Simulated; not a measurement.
# N: doping and the phonons, part 2 of 3

Aim: how do added electrons or holes change the phonons of N? The cell was relaxed beforehand at this level; its volume lies 23.2 % under that of the starting entry.

DFT LDA, scalar-relativistic, plane waves, PAW.

So far: Set-up; Tighter thresholds; Ground state, charge -0.4 e/cell. The relaxed cell has a = 3.715, c = 4.960 Å (conventional setting).

## (4) Phonons, charge -0.4 e/cell

The force constants come from the linear response of the density to a displacement.

input.yaml reads:

```yaml
crystal:
  lattice:
    - [3.714969715, 0.0, 0.0]
    - [0.0, 3.714969715, 0.0]
    - [0.0, 0.0, 4.9598631909]
  atoms:
    - { symbol: "N", position: [0.8959258176, 0.8959258176, 0.0] }
    - { symbol: "N", position: [0.6040741824, 0.3959258176, 0.5] }
    - { symbol: "N", position: [0.1040741824, 0.1040741824, 0.0] }
    - { symbol: "N", position: [0.3959258176, 0.6040741824, 0.5] }
total_charge: -0.4
kpoints:
  mp_grid: { grid: [10, 10, 8] }
hamiltonian:
  xc: lda
scf:
  occupations: { method: fermi_dirac, width: 0.1 }
  n_extra_bands: 10
output:
  eigenvalues: true
phonons:
  method: dfpt
```

Command:

```
dft run input.yaml --threads 4 --pin off --max-ram 8192MiB --backend cpu --events-out ev --progress --plain --runs-dir out
```

Numbers of over 12 decimals in the logs are rounded to 6 here.

Output:

```text
[...]
zone centre: on kpoints.mp_grid the ground state, and the responses unless they are solved on pairs of k-points, stand on 260 of the mesh's 800 k-points, reduced under 2 symmetry operations, with k and −k counted as one. Each operation leaves every solved displacement unchanged or reverses it
[...]
Crystal: 4 atoms, lattice volume = 68.451 Å³
Basis set: ecut = 420 eV, 1337 PW (Γ), exchange–correlation on 60×60×72 points (8 copies of the dense FFT grid, shifted against one another)
Bands: 21, of which v1, the nominal top of the filled ones, is band 10 counted from 1 (9 counted from 0)
Symmetry: 16 space group operations
k-points: 260 of 800 (irreducible under 2 space group operations, time reversal used)
[...]
SCF iter   1: F=—  HF=-1493.744382 eV  |F-HF|=—  |Δ(HF+E_count)|=         —  Δρ=2.77e-2  dr2=5.52e-1  ethr=1.77e-3  ⟨swp⟩=5.3  Hψ=26426  notcnv=0  defer=306
[...]
SCF iter   8: F=-1493.534561 eV  HF=-1493.534561 eV  |F-HF|=1.14e-12  |Δ(HF+E_count)|=  9.16e-11  Δρ=3.66e-8  dr2=5.05e-13  ethr=1.00e-12  ⟨swp⟩=11.5  Hψ=25199  notcnv=0
SCF 1 converged in 8 iterations: F = -1493.534561 eV  dr2 = 5.05e-13
[...]
DFPT response loops at Γ: preconditioner auto → Kerker (q_TF=auto, 2.230 Å⁻¹) (partly filled bands, converged f_vac=0.067); β = 1.00, the filter's whole step (`scf.mixing.beta` (0.50) is not read by the response loops under this deck's `scf.mixing.preconditioner`; to damp them name `kerker` or `kerker_dos`, under which they read `scf.mixing.beta`, and type it under 1.00, their step now; both keys bind the ground state too); Broyden in place of MSR1
SCF converged after 8 iterations
Free energy (F): -1493.534561 eV
[...]
Internal energy: -1493.492583 eV  (E = F + TS)
E sigma→0 (E₀):  -1493.513572 eV
Entropy (-TS):   -0.041978 eV (-10.494 meV/atom)
Fermi energy:    2.933848 eV
[...]
--- Band table (eV; the first three rows and the last of 260) ---
  k-point 0: bands = [... 6 lower, -5.4539, -5.4539, -5.4123, -4.4368, 2.1525, 3.5193, 4.1089, 4.1089, ... 7 higher]
  k-point 1: bands = [... 6 lower, -5.4622, -5.4622, -5.2621, -4.4423, 2.1967, 3.4577, 4.1092, 4.1092, ... 7 higher]
  k-point 2: bands = [... 6 lower, -5.4819, -5.4819, -5.0214, -4.4652, 2.3257, 3.2864, 4.1095, 4.1095, ... 7 higher]
  k-point 259: bands = [... 6 lower, -5.9843, -5.9843, -3.9569, -3.9569, 3.4585, 3.4585, 5.1305, 5.1305, ... 7 higher]
--- Phonons (Γ-DFPT): 2 representative perturbations + reference, on 260 of 800 k-points (Σ response iterations 6) ---
  k mesh reduced under 2 symmetry operations, with k and −k counted as one. Each operation leaves every solved displacement unchanged or reverses it
  ASR residual: 3.470e-4 → 0.000e0 eV/Å²; symmetrization residual: 3.875e-8 eV/Å²
  ASR residual per site (eV/Å²): 3.47e-4 3.47e-4 3.47e-4 3.47e-4
  Γ frequencies (cm⁻¹): -239.07 -239.07 0.00 0.00 0.00 40.36 73.27 73.27 100.16 102.18 2216.59 2401.72
  non-analytic LO–TO correction: not included (Born effective charges unavailable; polar crystals: no LO–TO splitting at Γ)
```

Wall time 35 s (4 threads of Arm Neoverse N1, shared host); peak memory 1.1 GiB.

Numbers from this step:

```yaml
point_group: 4/mmm
```

## (5) Self-consistent run, charge -0.16 e/cell

input.yaml, as its differences from that of step 4:

```diff
@@ -10,3 +10,3 @@
     - { symbol: "N", position: [0.3959258176, 0.6040741824, 0.5] }
-total_charge: -0.4
+total_charge: -0.16
 kpoints:
@@ -19,4 +19,5 @@
 output:
+  forces: true
+  stress: true
   eigenvalues: true
-phonons:
-  method: dfpt
+  populations: true
```

Output:

```text
[...]
Crystal: 4 atoms, lattice volume = 68.451 Å³
Basis set: ecut = 420 eV, 1337 PW (Γ)
Bands: 21, of which v1, the nominal top of the filled ones, is band 10 counted from 1 (9 counted from 0)
Symmetry: 16 space group operations
[...]
k-points: 105 of 800
[...]
k-point 2: bands = [... 6 lower, -5.6188, -5.6188, -5.1149, -4.5619, 2.2554, 3.1845, 4.0260, 4.0260, ... 7 higher]
  k-point 104: bands = [... 6 lower, -6.0657, -6.0657, -4.0619, -4.0619, 3.3950, 3.3950, 4.9799, 4.9799, ... 7 higher]
--- Löwdin populations: 4 sites ---
  site symbol       q [e]
     0      N      4.9538
     1      N      4.9538
     2      N      4.9538
     3      N      4.9538
  spilling = 0.017112 (of n_electrons = 20.160000)
[key lines of the parts left out:]
SCF converged after 7 iterations
Free energy (F): -1494.196621 eV
Fermi energy:    2.549355 eV
P = ⅓ Tr σ = 0.5451 GPa (5.451 kbar)
```

It took 3.8 s on 4 threads; peak memory 0.43 GiB; 14 s of CPU time.

## (6) Phonons, charge -0.16 e/cell

input.yaml, as its differences from that of step 5:

```diff
@@ -19,5 +19,4 @@
 output:
-  forces: true
-  stress: true
   eigenvalues: true
-  populations: true
+phonons:
+  method: dfpt
```

Output:

```text
[...]
Crystal: 4 atoms, lattice volume = 68.451 Å³
Basis set: ecut = 420 eV, 1337 PW (Γ), exchange–correlation on 60×60×72 points (8 copies of the dense FFT grid, shifted against one another)
Bands: 21, of which v1, the nominal top of the filled ones, is band 10 counted from 1 (9 counted from 0)
Symmetry: 16 space group operations
k-points: 260 of 800 (irreducible under 2 space group operations, time reversal used)
[...]
k-point 1: bands = [... 6 lower, -5.5998, -5.5998, -5.3550, -4.5379, 2.1300, 3.3491, 4.0258, 4.0258, ... 7 higher]
  k-point 2: bands = [... 6 lower, -5.6188, -5.6188, -5.1149, -4.5619, 2.2554, 3.1845, 4.0260, 4.0260, ... 7 higher]
  k-point 259: bands = [... 6 lower, -6.0657, -6.0657, -4.0619, -4.0619, 3.3950, 3.3950, 4.9799, 4.9799, ... 7 higher]
[...]
ASR residual: 1.008e-4 → 0.000e0 eV/Å²; symmetrization residual: 4.106e-8 eV/Å²
  ASR residual per site (eV/Å²): 1.01e-4 1.01e-4 1.01e-4 1.01e-4
[...]
[key lines of the parts left out:]
SCF converged after 9 iterations
Free energy (F): -1494.196622 eV
Fermi energy:    2.549363 eV
```

Run time: 34 s. Hardware: 4 threads; peak memory 1.1 GiB; 2.2 min of CPU time.

## (7) Ground state, charge -0.04 e/cell

input.yaml, as its differences from that of step 6:

```diff
@@ -10,3 +10,3 @@
     - { symbol: "N", position: [0.3959258176, 0.6040741824, 0.5] }
-total_charge: -0.16
+total_charge: -0.04
 kpoints:
@@ -19,4 +19,5 @@
 output:
+  forces: true
+  stress: true
   eigenvalues: true
-phonons:
-  method: dfpt
+  populations: true
```

Output:

```text
[...]
Crystal: 4 atoms, lattice volume = 68.451 Å³
Basis set: ecut = 420 eV, 1337 PW (Γ)
Bands: 21, of which v1, the nominal top of the filled ones, is band 10 counted from 1 (9 counted from 0)
Symmetry: 16 space group operations
[...]
k-points: 105 of 800
[...]
k-point 2: bands = [... 6 lower, -5.6873, -5.6873, -5.1586, -4.6084, 2.2202, 3.1335, 3.9876, 3.9876, ... 7 higher]
  k-point 104: bands = [... 6 lower, -6.1026, -6.1026, -4.1127, -4.1127, 3.3663, 3.3663, 4.9047, 4.9047, ... 7 higher]
--- Löwdin populations: 4 sites ---
  site symbol       q [e]
     0      N      4.9242
     1      N      4.9242
     2      N      4.9242
     3      N      4.9242
  spilling = 0.017126 (of n_electrons = 20.040000)
[key lines of the parts left out:]
SCF converged after 7 iterations
Free energy (F): -1494.483991 eV
Fermi energy:    2.201642 eV
P = ⅓ Tr σ = 0.1161 GPa (1.161 kbar)
```

Run time: 3.7 s. Hardware: 4 threads; peak memory 0.43 GiB; 14 s of CPU time.

## (8) Phonons, charge -0.04 e/cell

input.yaml, as its differences from that of step 7:

```diff
@@ -19,5 +19,4 @@
 output:
-  forces: true
-  stress: true
   eigenvalues: true
-  populations: true
+phonons:
+  method: dfpt
```

Output:

```text
[...]
Crystal: 4 atoms, lattice volume = 68.451 Å³
Basis set: ecut = 420 eV, 1337 PW (Γ), exchange–correlation on 60×60×72 points (8 copies of the dense FFT grid, shifted against one another)
Bands: 21, of which v1, the nominal top of the filled ones, is band 10 counted from 1 (9 counted from 0)
Symmetry: 16 space group operations
k-points: 260 of 800 (irreducible under 2 space group operations, time reversal used)
[...]
k-point 1: bands = [... 6 lower, -5.6686, -5.6686, -5.3978, -4.5841, 2.0967, 3.2947, 3.9874, 3.9874, ... 7 higher]
  k-point 2: bands = [... 6 lower, -5.6873, -5.6873, -5.1586, -4.6084, 2.2203, 3.1335, 3.9876, 3.9876, ... 7 higher]
  k-point 259: bands = [... 6 lower, -6.1026, -6.1026, -4.1127, -4.1127, 3.3663, 3.3663, 4.9047, 4.9047, ... 7 higher]
[...]
ASR residual: 4.876e-5 → 0.000e0 eV/Å²; symmetrization residual: 3.327e-8 eV/Å²
  ASR residual per site (eV/Å²): 4.88e-5 4.88e-5 4.88e-5 4.88e-5
[...]
[key lines of the parts left out:]
SCF converged after 9 iterations
Free energy (F): -1494.483993 eV
Fermi energy:    2.201654 eV
```

Wall time 33 s (4 threads); peak memory 1.1 GiB; 2.1 min of CPU time.

## (9) Ground state, charge 0 e/cell

input.yaml, as its differences from that of step 8:

```diff
@@ -10,3 +10,2 @@
     - { symbol: "N", position: [0.3959258176, 0.6040741824, 0.5] }
-total_charge: -0.04
 kpoints:
@@ -19,4 +18,5 @@
 output:
+  forces: true
+  stress: true
   eigenvalues: true
-phonons:
-  method: dfpt
+  populations: true
```

Output:

```text
[...]
Crystal: 4 atoms, lattice volume = 68.451 Å³
Basis set: ecut = 420 eV, 1337 PW (Γ)
Bands: 20, of which v1, the nominal top of the filled ones, is band 10 counted from 1 (9 counted from 0)
Symmetry: 16 space group operations
[...]
k-points: 105 of 800
[...]
k-point 2: bands = [... 6 lower, -5.7096, -5.7096, -5.1725, -4.6234, 2.2090, 3.1170, 3.9754, 3.9754, ... 6 higher]
  k-point 104: bands = [... 6 lower, -6.1142, -6.1142, -4.1291, -4.1291, 3.3573, 3.3573, 4.8802, 4.8802, ... 6 higher]
--- Löwdin populations: 4 sites ---
  site symbol       q [e]
     0      N      4.9143
     1      N      4.9143
     2      N      4.9143
     3      N      4.9143
  spilling = 0.017136 (of n_electrons = 20.000000)
[key lines of the parts left out:]
SCF converged after 6 iterations
Free energy (F): -1494.566497 eV
Fermi energy:    -0.891310 eV
P = ⅓ Tr σ = -0.0009 GPa (-0.009 kbar)
```

Wall time 3.3 s (4 threads); peak memory 0.42 GiB.

At this level the gap is 6.17 eV on the k-mesh of the self-consistent run, which can miss the band edges.

## (10) Phonons, charge 0 e/cell

input.yaml, as its differences from that of step 9:

```diff
@@ -18,5 +18,4 @@
 output:
-  forces: true
-  stress: true
   eigenvalues: true
-  populations: true
+phonons:
+  method: dfpt
```

Output:

```text
[...]
Crystal: 4 atoms, lattice volume = 68.451 Å³
Basis set: ecut = 420 eV, 1337 PW (Γ), exchange–correlation on 60×60×72 points (8 copies of the dense FFT grid, shifted against one another)
Bands: 20, of which v1, the nominal top of the filled ones, is band 10 counted from 1 (9 counted from 0)
Symmetry: 16 space group operations
k-points: 260 of 800 (irreducible under 2 space group operations, time reversal used)
[...]
k-point 1: bands = [... 6 lower, -5.6910, -5.6910, -5.4114, -4.5989, 2.0860, 3.2771, 3.9753, 3.9753, ... 6 higher]
  k-point 2: bands = [... 6 lower, -5.7096, -5.7096, -5.1725, -4.6234, 2.2090, 3.1170, 3.9754, 3.9754, ... 6 higher]
  k-point 259: bands = [... 6 lower, -6.1142, -6.1142, -4.1290, -4.1290, 3.3573, 3.3573, 4.8802, 4.8802, ... 6 higher]
[...]
ASR residual: 2.459e-6 → 0.000e0 eV/Å²; symmetrization residual: 2.796e-8 eV/Å²
  ASR residual per site (eV/Å²): 2.46e-6 2.46e-6 2.46e-6 2.46e-6
[...]
[key lines of the parts left out:]
SCF converged after 7 iterations
Free energy (F): -1494.566499 eV
Fermi energy:    -0.891308 eV
```

Run time: 28 s. Hardware: 4 threads; peak memory 1.1 GiB.

## (11) Self-consistent run, charge 0.04 e/cell

input.yaml, as its differences from that of step 10:

```diff
@@ -10,2 +10,3 @@
     - { symbol: "N", position: [0.3959258176, 0.6040741824, 0.5] }
+total_charge: 0.04
 kpoints:
@@ -18,4 +19,5 @@
 output:
+  forces: true
+  stress: true
   eigenvalues: true
-phonons:
-  method: dfpt
+  populations: true
```

Output:

```text
[...]
Crystal: 4 atoms, lattice volume = 68.451 Å³
Basis set: ecut = 420 eV, 1337 PW (Γ)
Bands: 20, of which v1, the nominal top of the filled ones, is band 10 counted from 1 (9 counted from 0)
Symmetry: 16 space group operations
[...]
k-points: 105 of 800
[...]
k-point 2: bands = [... 6 lower, -5.7342, -5.7342, -5.2019, -4.6581, 2.1931, 3.0958, 3.9509, 3.9509, ... 6 higher]
  k-point 104: bands = [... 6 lower, -6.1367, -6.1367, -4.1665, -4.1665, 3.3369, 3.3369, 4.8505, 4.8505, ... 6 higher]
--- Löwdin populations: 4 sites ---
  site symbol       q [e]
     0      N      4.9045
     1      N      4.9045
     2      N      4.9045
     3      N      4.9045
  spilling = 0.017140 (of n_electrons = 19.960000)
[key lines of the parts left out:]
SCF converged after 6 iterations
Free energy (F): -1494.413534 eV
Fermi energy:    -3.944155 eV
P = ⅓ Tr σ = 0.0493 GPa (0.493 kbar)
```

Run time: 3.3 s. Hardware: 4 threads; peak memory 0.42 GiB; 12 s of CPU time.

## (12) Phonons, charge 0.04 e/cell

input.yaml, as its differences from that of step 11:

```diff
@@ -19,5 +19,4 @@
 output:
-  forces: true
-  stress: true
   eigenvalues: true
-  populations: true
+phonons:
+  method: dfpt
```

Output:

```text
[...]
Crystal: 4 atoms, lattice volume = 68.451 Å³
Basis set: ecut = 420 eV, 1337 PW (Γ), exchange–correlation on 60×60×72 points (8 copies of the dense FFT grid, shifted against one another)
Bands: 20, of which v1, the nominal top of the filled ones, is band 10 counted from 1 (9 counted from 0)
Symmetry: 16 space group operations
k-points: 260 of 800 (irreducible under 2 space group operations, time reversal used)
[...]
k-point 1: bands = [... 6 lower, -5.7159, -5.7159, -5.4386, -4.6340, 2.0707, 3.2547, 3.9508, 3.9508, ... 6 higher]
  k-point 2: bands = [... 6 lower, -5.7342, -5.7342, -5.2019, -4.6581, 2.1931, 3.0958, 3.9509, 3.9509, ... 6 higher]
  k-point 259: bands = [... 6 lower, -6.1367, -6.1367, -4.1665, -4.1665, 3.3369, 3.3369, 4.8505, 4.8505, ... 6 higher]
[...]
ASR residual: 2.395e-5 → 0.000e0 eV/Å²; symmetrization residual: 4.504e-8 eV/Å²
  ASR residual per site (eV/Å²): 2.39e-5 2.39e-5 2.39e-5 2.39e-5
[...]
[key lines of the parts left out:]
SCF converged after 7 iterations
Free energy (F): -1494.413536 eV
Fermi energy:    -3.944153 eV
```

It took 29 s on 4 threads; peak memory 1.1 GiB; 1.9 min of CPU time.

## (13) Self-consistent run, charge 0.16 e/cell

input.yaml, as its differences from that of step 12:

```diff
@@ -10,3 +10,3 @@
     - { symbol: "N", position: [0.3959258176, 0.6040741824, 0.5] }
-total_charge: 0.04
+total_charge: 0.16
 kpoints:
@@ -19,4 +19,5 @@
 output:
+  forces: true
+  stress: true
   eigenvalues: true
-phonons:
-  method: dfpt
+  populations: true
```

Output:

```text
[...]
Crystal: 4 atoms, lattice volume = 68.451 Å³
Basis set: ecut = 420 eV, 1337 PW (Γ)
Bands: 20, of which v1, the nominal top of the filled ones, is band 10 counted from 1 (9 counted from 0)
Symmetry: 16 space group operations
[...]
k-points: 105 of 800
[...]
k-point 2: bands = [... 6 lower, -5.8089, -5.8089, -5.2910, -4.7632, 2.1441, 3.0310, 3.8765, 3.8765, ... 6 higher]
  k-point 104: bands = [... 6 lower, -6.2049, -6.2049, -4.2796, -4.2796, 3.2748, 3.2748, 4.7607, 4.7607, ... 6 higher]
--- Löwdin populations: 4 sites ---
  site symbol       q [e]
     0      N      4.8749
     1      N      4.8749
     2      N      4.8749
     3      N      4.8749
  spilling = 0.017167 (of n_electrons = 19.840000)
[key lines of the parts left out:]
SCF converged after 6 iterations
Free energy (F): -1493.922797 eV
Fermi energy:    -4.203929 eV
P = ⅓ Tr σ = 0.1959 GPa (1.959 kbar)
```

Run time: 3.4 s. Hardware: 4 threads; peak memory 0.42 GiB.

## (14) Phonons, charge 0.16 e/cell

input.yaml, as its differences from that of step 13:

```diff
@@ -19,5 +19,4 @@
 output:
-  forces: true
-  stress: true
   eigenvalues: true
-  populations: true
+phonons:
+  method: dfpt
```

Output:

```text
[...]
Crystal: 4 atoms, lattice volume = 68.451 Å³
Basis set: ecut = 420 eV, 1337 PW (Γ), exchange–correlation on 60×60×72 points (8 copies of the dense FFT grid, shifted against one another)
Bands: 20, of which v1, the nominal top of the filled ones, is band 10 counted from 1 (9 counted from 0)
Symmetry: 16 space group operations
k-points: 260 of 800 (irreducible under 2 space group operations, time reversal used)
[...]
k-point 1: bands = [... 6 lower, -5.7914, -5.7914, -5.5210, -4.7403, 2.0236, 3.1866, 3.8764, 3.8764, ... 6 higher]
  k-point 2: bands = [... 6 lower, -5.8090, -5.8090, -5.2910, -4.7632, 2.1441, 3.0310, 3.8765, 3.8765, ... 6 higher]
  k-point 259: bands = [... 6 lower, -6.2049, -6.2049, -4.2796, -4.2796, 3.2748, 3.2748, 4.7607, 4.7607, ... 6 higher]
[...]
ASR residual: 3.726e-5 → 0.000e0 eV/Å²; symmetrization residual: 1.046e-8 eV/Å²
  ASR residual per site (eV/Å²): 3.73e-5 3.73e-5 3.73e-5 3.73e-5
[...]
[key lines of the parts left out:]
SCF converged after 8 iterations
Free energy (F): -1493.922798 eV
Fermi energy:    -4.203936 eV
```

Elapsed: 30 s, on 4 threads; peak memory 1 GiB; 1.9 min of CPU time.

(Part 2 of 3 ends here.)

[Launcher and loader lines and one remark on files are left out of these logs.]

[Logs are printed without paths, hosts, clocks, repeated set-up lines and the standing remarks that a program may print on its own settings, such as how far it seeks lower states.]

[Hosts, paths, dates, database ids (printed as entryN), source tags and the programs' standing remarks are cut or masked in the printed files.]
